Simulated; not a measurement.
# Charge state +1 of V_La in LaOF (R-3m), part 2 of 2

One charge state (+1) of a vacancy in LaOF (R-3m), run in a cell of 36 host atoms with 1 La taken out.

Plane-wave PAW DFT, PBEsol and r2SCAN; relaxation and single points of a defect supercell at fixed charge in a uniform background.

So far: Set-up; Relaxation, PBEsol.

## Step 3: Levels and charges at this geometry

Level of this step: plane-wave PAW DFT, PBEsol; single point of a charged defect supercell on the structure relaxed with PBEsol.

This run also reports how far each state near the gap is spread.

Contents of qp1.point/input.yaml:

```yaml
crystal:
  checkpoint: "../qp1.relax_smeared.run"
  host: checkpoint
total_charge: 1
basis:
  ecutwfc: 420
  xc_grid: 2
hamiltonian:
  xc: pbesol
kpoints:
  mp_grid: { grid: [1, 1, 1], shift: [0.25, 0.25, 0.25] }
scf:
  occupations: { method: fermi_dirac, width: 0.01 }
  max_iter: 80
output:
  forces: true
  eigenvalues: true
  charged_corrections:
    epsilon: [3.78, 3.78, 3.47]
    static_epsilon: [15.02, 15.02, 13.46]
    defect_position: [0.370951, 0.580634, 0.774294]
  eigenstates: { localisation: true }
  populations: true
checkpoint:
  read: "../qp1.relax_smeared.run"
  write: "../qp1.point.run"
  compress: false
  write_wavefunctions: false
  write_every: 100000
```

Started as:

```sh
$ dft run input.yaml --threads 4 --pin off --max-ram 6594MiB --backend cpu --events-out ev --progress --plain --runs-dir out
```

Numbers of over 12 decimals in the logs are rounded to 6 here.

What it wrote:

```text
[...]
crystal.checkpoint: the structure is that of <dir>, a `relax` run, at its step 10: its result, under pbesol at a charge of 1 e; 35 atoms read, 0 with a starting moment; crystal.structure_sha256 for this input is
La: projections on atomic orbitals take those of the free atom [Kr 4d10] 4f0 5s2 5p6 5d1 6s2, of charge +0.00 (hamiltonian.pseudopotentials.projection_atoms); the dataset's partial waves leave at most 1.9e-5 of an orbital's norm unspanned inside its sphere
[...]
Crystal: 35 atoms, lattice volume = 559.829 Å³
Basis set: ecut = 420 eV, 10937 PW (Γ), exchange–correlation on 108×162×96 points (8 copies of the dense FFT grid, shifted against one another)
Bands: 173, of which v1, the nominal top of the filled ones, is band 138 counted from 1 (137 counted from 0)
Symmetry: 1 space group operations
[...]
k-points: 1
[...]
Stability of the state it starts from, as read at its close in the unpolarized treatment: not read negative (Ritz values of 1 − χ₀K, real part plus size of imaginary part, from 1.2 to 1.7, by its mixing steps under no symmetry)
[...]
SCF iter   1: F=—  HF=-84177.531228 eV  |F-HF|=—  |Δ(HF+E_count)|=         —  Δρ=2.80e-6  dr2=5.84e-8  ethr=6.69e-11  ⟨swp⟩=4.0  Hψ=429  notcnv=0
[...]
SCF iter   2: F=-84177.531228 eV  HF=-84177.531228 eV  |F-HF|=3.01e-8  |Δ(HF+E_count)|=   2.47e-9  Δρ=3.42e-6  dr2=3.84e-8  ethr=2.12e-11  ⟨swp⟩=3.0  Hψ=328  notcnv=0
SCF 1 converged in 2 iterations: F = -84177.531228 eV  dr2 = 3.84e-8
[...]
SCF converged after 2 iterations
Free energy (F): -84177.531228 eV
[...]
Internal energy: -84177.509027 eV  (E = F + TS)
E sigma→0 (E₀):  -84177.520127 eV
Entropy (-TS):   -0.022201 eV (-0.634 meV/atom)
Fermi energy:    6.922328 eV
[...]
--- Forces (eV/Å), atoms counted from 1 ---
  atom   1  La    -0.00132574     0.00109771     0.00133736
  atom   2  La     0.00011354    -0.00027880    -0.00195880
  [... 4 atoms left out ...]
  atom   7  La    -0.00024537     0.00115474     0.00052671
  atom   8  O      0.00306491    -0.00103775    -0.00920689
  atom   9  O     -0.01153380    -0.00045838    -0.00193829
  [... 1 atom left out ...]
  atom  11  F      0.00024498    -0.00192039     0.00077797
  [... 2 atoms left out ...]
  atom  14  O     -0.00279214    -0.00469507    -0.00825506
  [... 1 atom left out ...]
  atom  16  F     -0.00365125     0.00071040     0.00300184
  [... 7 atoms left out ...]
  atom  24  La    -0.00440726    -0.00720814     0.00334498
  [... 1 atom left out ...]
  atom  26  O     -0.00225939    -0.00251722    -0.00155952
  [... 1 atom left out ...]
  atom  28  F      0.00310885     0.00034366    -0.00044749
  [... 5 atoms left out ...]
  atom  34  F      0.00770045    -0.00089423    -0.00115915
  [... 1 atom left out ...]
  max |Σ_I F_I| component: 1.75e-4 eV/Å
[...]
F Makov-Payne    = n/a  (the rows are of the electrons' constant alone; dft place-levels tells what screens the charge)
[...]
--- Band table (eV) ---
[...]
--- Löwdin populations: 35 sites ---
  site symbol       q [e]
     0     La      9.9938
     1     La      9.9709
  [... 4 atoms left out ...]
     6     La     10.0012
     7      O      6.3690
     8      O      6.3897
  [... 1 atom left out ...]
    10      F      7.3568
  [... 2 atoms left out ...]
    13      O      6.3751
  [... 1 atom left out ...]
    15      F      7.3809
  [... 7 atoms left out ...]
    23     La      9.9639
  [... 1 atom left out ...]
    25      O      6.3718
  [... 1 atom left out ...]
    27      F      7.3808
  [... 5 atoms left out ...]
    33      F      7.3795
  [... 1 atom left out ...]
  spilling = 0.001954 (of n_electrons = 276.000000)
```

Run time: 5.3 s. Hardware: 4 threads of Arm Neoverse V1, shared host; peak memory 0.84 GiB.

From eigenstates.tsv, first k-point; energies on the run's zero. The participation number counts the atoms that a state is spread over, of 35; bands count from 0.

| spin | band | energy (eV) | occupation | participation | largest share on | share |
| --- | --- | --- | --- | --- | --- | --- |
| both | 133 | 6.728 | 2.00 | 12.6 | O14 | 0.19 |
| both | 134 | 6.806 | 2.00 | 13.4 | O8 | 0.12 |
| both | 135 | 6.863 | 2.00 | 13.4 | O26 | 0.12 |
| both | 136 | 6.873 | 1.99 | 10.2 | O26 | 0.21 |
| both | 137 | 6.909 | 1.57 | 12.1 | O14 | 0.17 |
| both | 138 | 6.935 | 0.45 | 8.9 | O9 | 0.20 |
| both | 139 | 7.069 | 0.00 | 14.5 | O14 | 0.10 |
| both | 140 | 12.058 | 0.00 | 17.5 | La1 | 0.10 |
| both | 141 | 12.175 | 0.00 | 14.5 | La1 | 0.13 |
| both | 142 | 12.233 | 0.00 | 17.2 | La18 | 0.13 |
| both | 143 | 12.315 | 0.00 | 17.2 | La31 | 0.11 |

Valence electrons by atom (Löwdin), nearest atoms first, with the excess over far atoms of the same element, which can also hold differences between inequivalent host sites (the log counts sites from 0):

| atom | distance from the centre (Å) | electrons | excess |
| --- | --- | --- | --- |
| O9 | 2.50 | 6.390 | -0.069 |
| O14 | 2.67 | 6.375 | -0.084 |
| O26 | 2.68 | 6.372 | -0.087 |
| O8 | 2.72 | 6.369 | -0.090 |
| F16 | 2.76 | 7.381 | -0.005 |
| F11 | 2.76 | 7.357 | -0.029 |
| F28 | 2.77 | 7.381 | -0.005 |
| F34 | 2.79 | 7.380 | -0.006 |

## Step 4: Single point on the relaxed structure, r2SCAN

r2SCAN on the same structure is run to see how far the result rests on the functional, though not on the errors that semilocal functionals share.

Contents of qp1.r2scan/input.yaml:

```yaml
crystal:
  checkpoint: "../qp1.relax_smeared.run"
  host: checkpoint
total_charge: 1
basis:
  ecutwfc: 500
  xc_grid: 2
hamiltonian:
  xc: r2scan
kpoints:
  mp_grid: { grid: [1, 1, 1], shift: [0.25, 0.25, 0.25] }
scf:
  occupations: { method: fermi_dirac, width: 0.01 }
  max_iter: 80
output:
  forces: true
  eigenvalues: true
  charged_corrections:
    epsilon: [3.78, 3.78, 3.47]
    static_epsilon: [15.02, 15.02, 13.46]
    defect_position: [0.370951, 0.580634, 0.774294]
checkpoint:
  write: "../qp1.r2scan.run"
  compress: false
  write_wavefunctions: false
  write_every: 100000
```

What it wrote:

```text
[...]
Crystal: 35 atoms, lattice volume = 559.829 Å³
Basis set: ecut = 500 eV, 14209 PW (Γ), exchange–correlation on 120×180×108 points (8 copies of the dense FFT grid, shifted against one another)
Bands: 173, of which v1, the nominal top of the filled ones, is band 138 counted from 1 (137 counted from 0)
Symmetry: 1 space group operations
[...]
k-points: 1
[...]
SCF iter   1: F=—  HF=-85526.075421 eV  |F-HF|=—  |Δ(HF+E_count)|=         —  Δρ=3.63e-2  dr2=1.13e1  dr2_τ=1.46e0  ethr=1.77e-3  ⟨swp⟩=8.0  Hψ=709  notcnv=0  defer=23
[...]
SCF iter   4: F=—  HF=-85526.185236 eV  |F-HF|=—  |Δ(HF+E_count)|=   1.37e-1  Δρ=1.60e-2  dr2=2.41e0  dr2_τ=4.29e-2  ethr=1.12e-3  ⟨swp⟩=3.0  Hψ=198  notcnv=0  defer=13
[...]
Fermi energy:    6.745285 eV
[...]
--- Forces (eV/Å), atoms counted from 1 ---
  atom   1  La    -0.00709972     0.00991593     0.12568826
  atom   2  La     0.00859727     0.00937931    -0.14273251
  [... 4 atoms left out ...]
  atom   7  La     0.00057822     0.00619314     0.12769943
  atom   8  O     -0.09022921     0.06578744    -0.08794761
  atom   9  O     -0.01132153    -0.00492962    -0.15071742
  [... 1 atom left out ...]
  atom  11  F      0.00309922    -0.00346993     0.14927220
  [... 2 atoms left out ...]
  atom  14  O      0.12388018     0.05990987    -0.09164926
  [... 1 atom left out ...]
  atom  16  F      0.00455509     0.09143455    -0.00479001
  [... 7 atoms left out ...]
  atom  24  La    -0.00619521     0.01695867     0.14173369
  [... 1 atom left out ...]
  atom  26  O      0.01611160    -0.13984879    -0.08276098
  [... 1 atom left out ...]
  atom  28  F     -0.06955434    -0.05318790    -0.01008973
  [... 5 atoms left out ...]
  atom  34  F      0.08142864    -0.03917050     0.00080161
  [... 1 atom left out ...]
  max |Σ_I F_I| component: 6.74e-3 eV/Å
[...]
--- Band table (eV) ---
[...]
[key lines of the parts left out:]
SCF converged after 22 iterations
Free energy (F): -85526.002480 eV
```

Run time: 27 s. Hardware: 4 threads; peak memory 1.2 GiB.

Under r2SCAN at one point at (¼, ¼, ¼) the largest force component on this structure is 0.15 eV/Å, so it isn't at rest in these settings. Filled and empty levels lie 0.03 eV apart, against 0.03 eV under PBEsol at the same k-points.

From the caveats of place-levels on the PBEsol run of this state at one point at (¼, ¼, ¼), each cut to its opening words:

- charge +1: how wide its charge is, is not read beside other atoms or cores, and a band state would take no correction
- charge +1: its alignment with the host at atomic sites is doubtful: the mean over the far sites moves by +0.0918 eV from their farther parts to their nearer, more than [...]
- charge +1: its displacements don't fall off away from the defect: farther atoms stand 0.055 Å off the host's places

## Step 5: What came out

```json
{
  "charge": "+1",
  "total moment": "none, the run has no spin polarisation",
  "energy over the lowest state of this charge, uncorrected": "0.38 eV",
  "energy gained in the first finished relaxation of this state as set up": "1.76 eV, from the randomly displaced start",
  "largest displacement from the ideal sites (PBEsol)": "0.32 Å",
  "atoms nearest to the centre (PBEsol)": "O 2.50, O 2.67, O 2.68, O 2.72, F 2.76, F 2.76, F 2.77, F 2.79 Å",
  "states at the filling edge": "filled in part"
}
```

At charge +1 the cell relaxes by 1.76 eV from its start (a figure that depends in part on that start) in its first finished relaxation; after the last one (PBEsol) atoms stand up to 0.32 Å from the ideal sites. place-levels (PBEsol) holds charge +1 at 2 μB (lowest) and 0 μB (0.32 eV over the lowest), and puts (+1/0) at 0.00 eV (with band filling) (no change of the lowest state) above the valence top, with a gap of 4.21 eV. Another run of this charge, with another spin or start, lies 0.38 eV lower under PBEsol at one point at (¼, ¼, ¼), so this is not the ground state. The energy fell by 1.764 eV from the randomly displaced start; against the sites as typed, O8 ends farthest off, by 0.32 Å, once the mean shift is taken out. Under PBEsol at one point at (¼, ¼, ¼), some levels at the filling edge are filled in part, under a smearing of 0.01 eV. Fixed occupations did not converge here, and a width of 0.01 eV did. Keep in mind: one k-point off the zone centre stands for the whole zone; the images are only 7.1 Å apart; PBEsol makes the gap too small and tends to spread out bound carriers; spin–orbit coupling, which can matter with heavy atoms, is left out.

[Logs are printed without paths, hosts, clocks, repeated set-up lines and the standing remarks that a program may print on its own settings, such as how far it seeks lower states.]

[Hosts, paths, dates, database ids (printed as entryN), source tags and the programs' standing remarks are cut or masked in the printed files.]

[A defect's name tells the site on which it was built; relaxed atoms can leave that site.]

[For some hosts the program warned that the k-mesh of the response run may be too coarse for force constants and the static dielectric constant; such warnings are not shown here.]
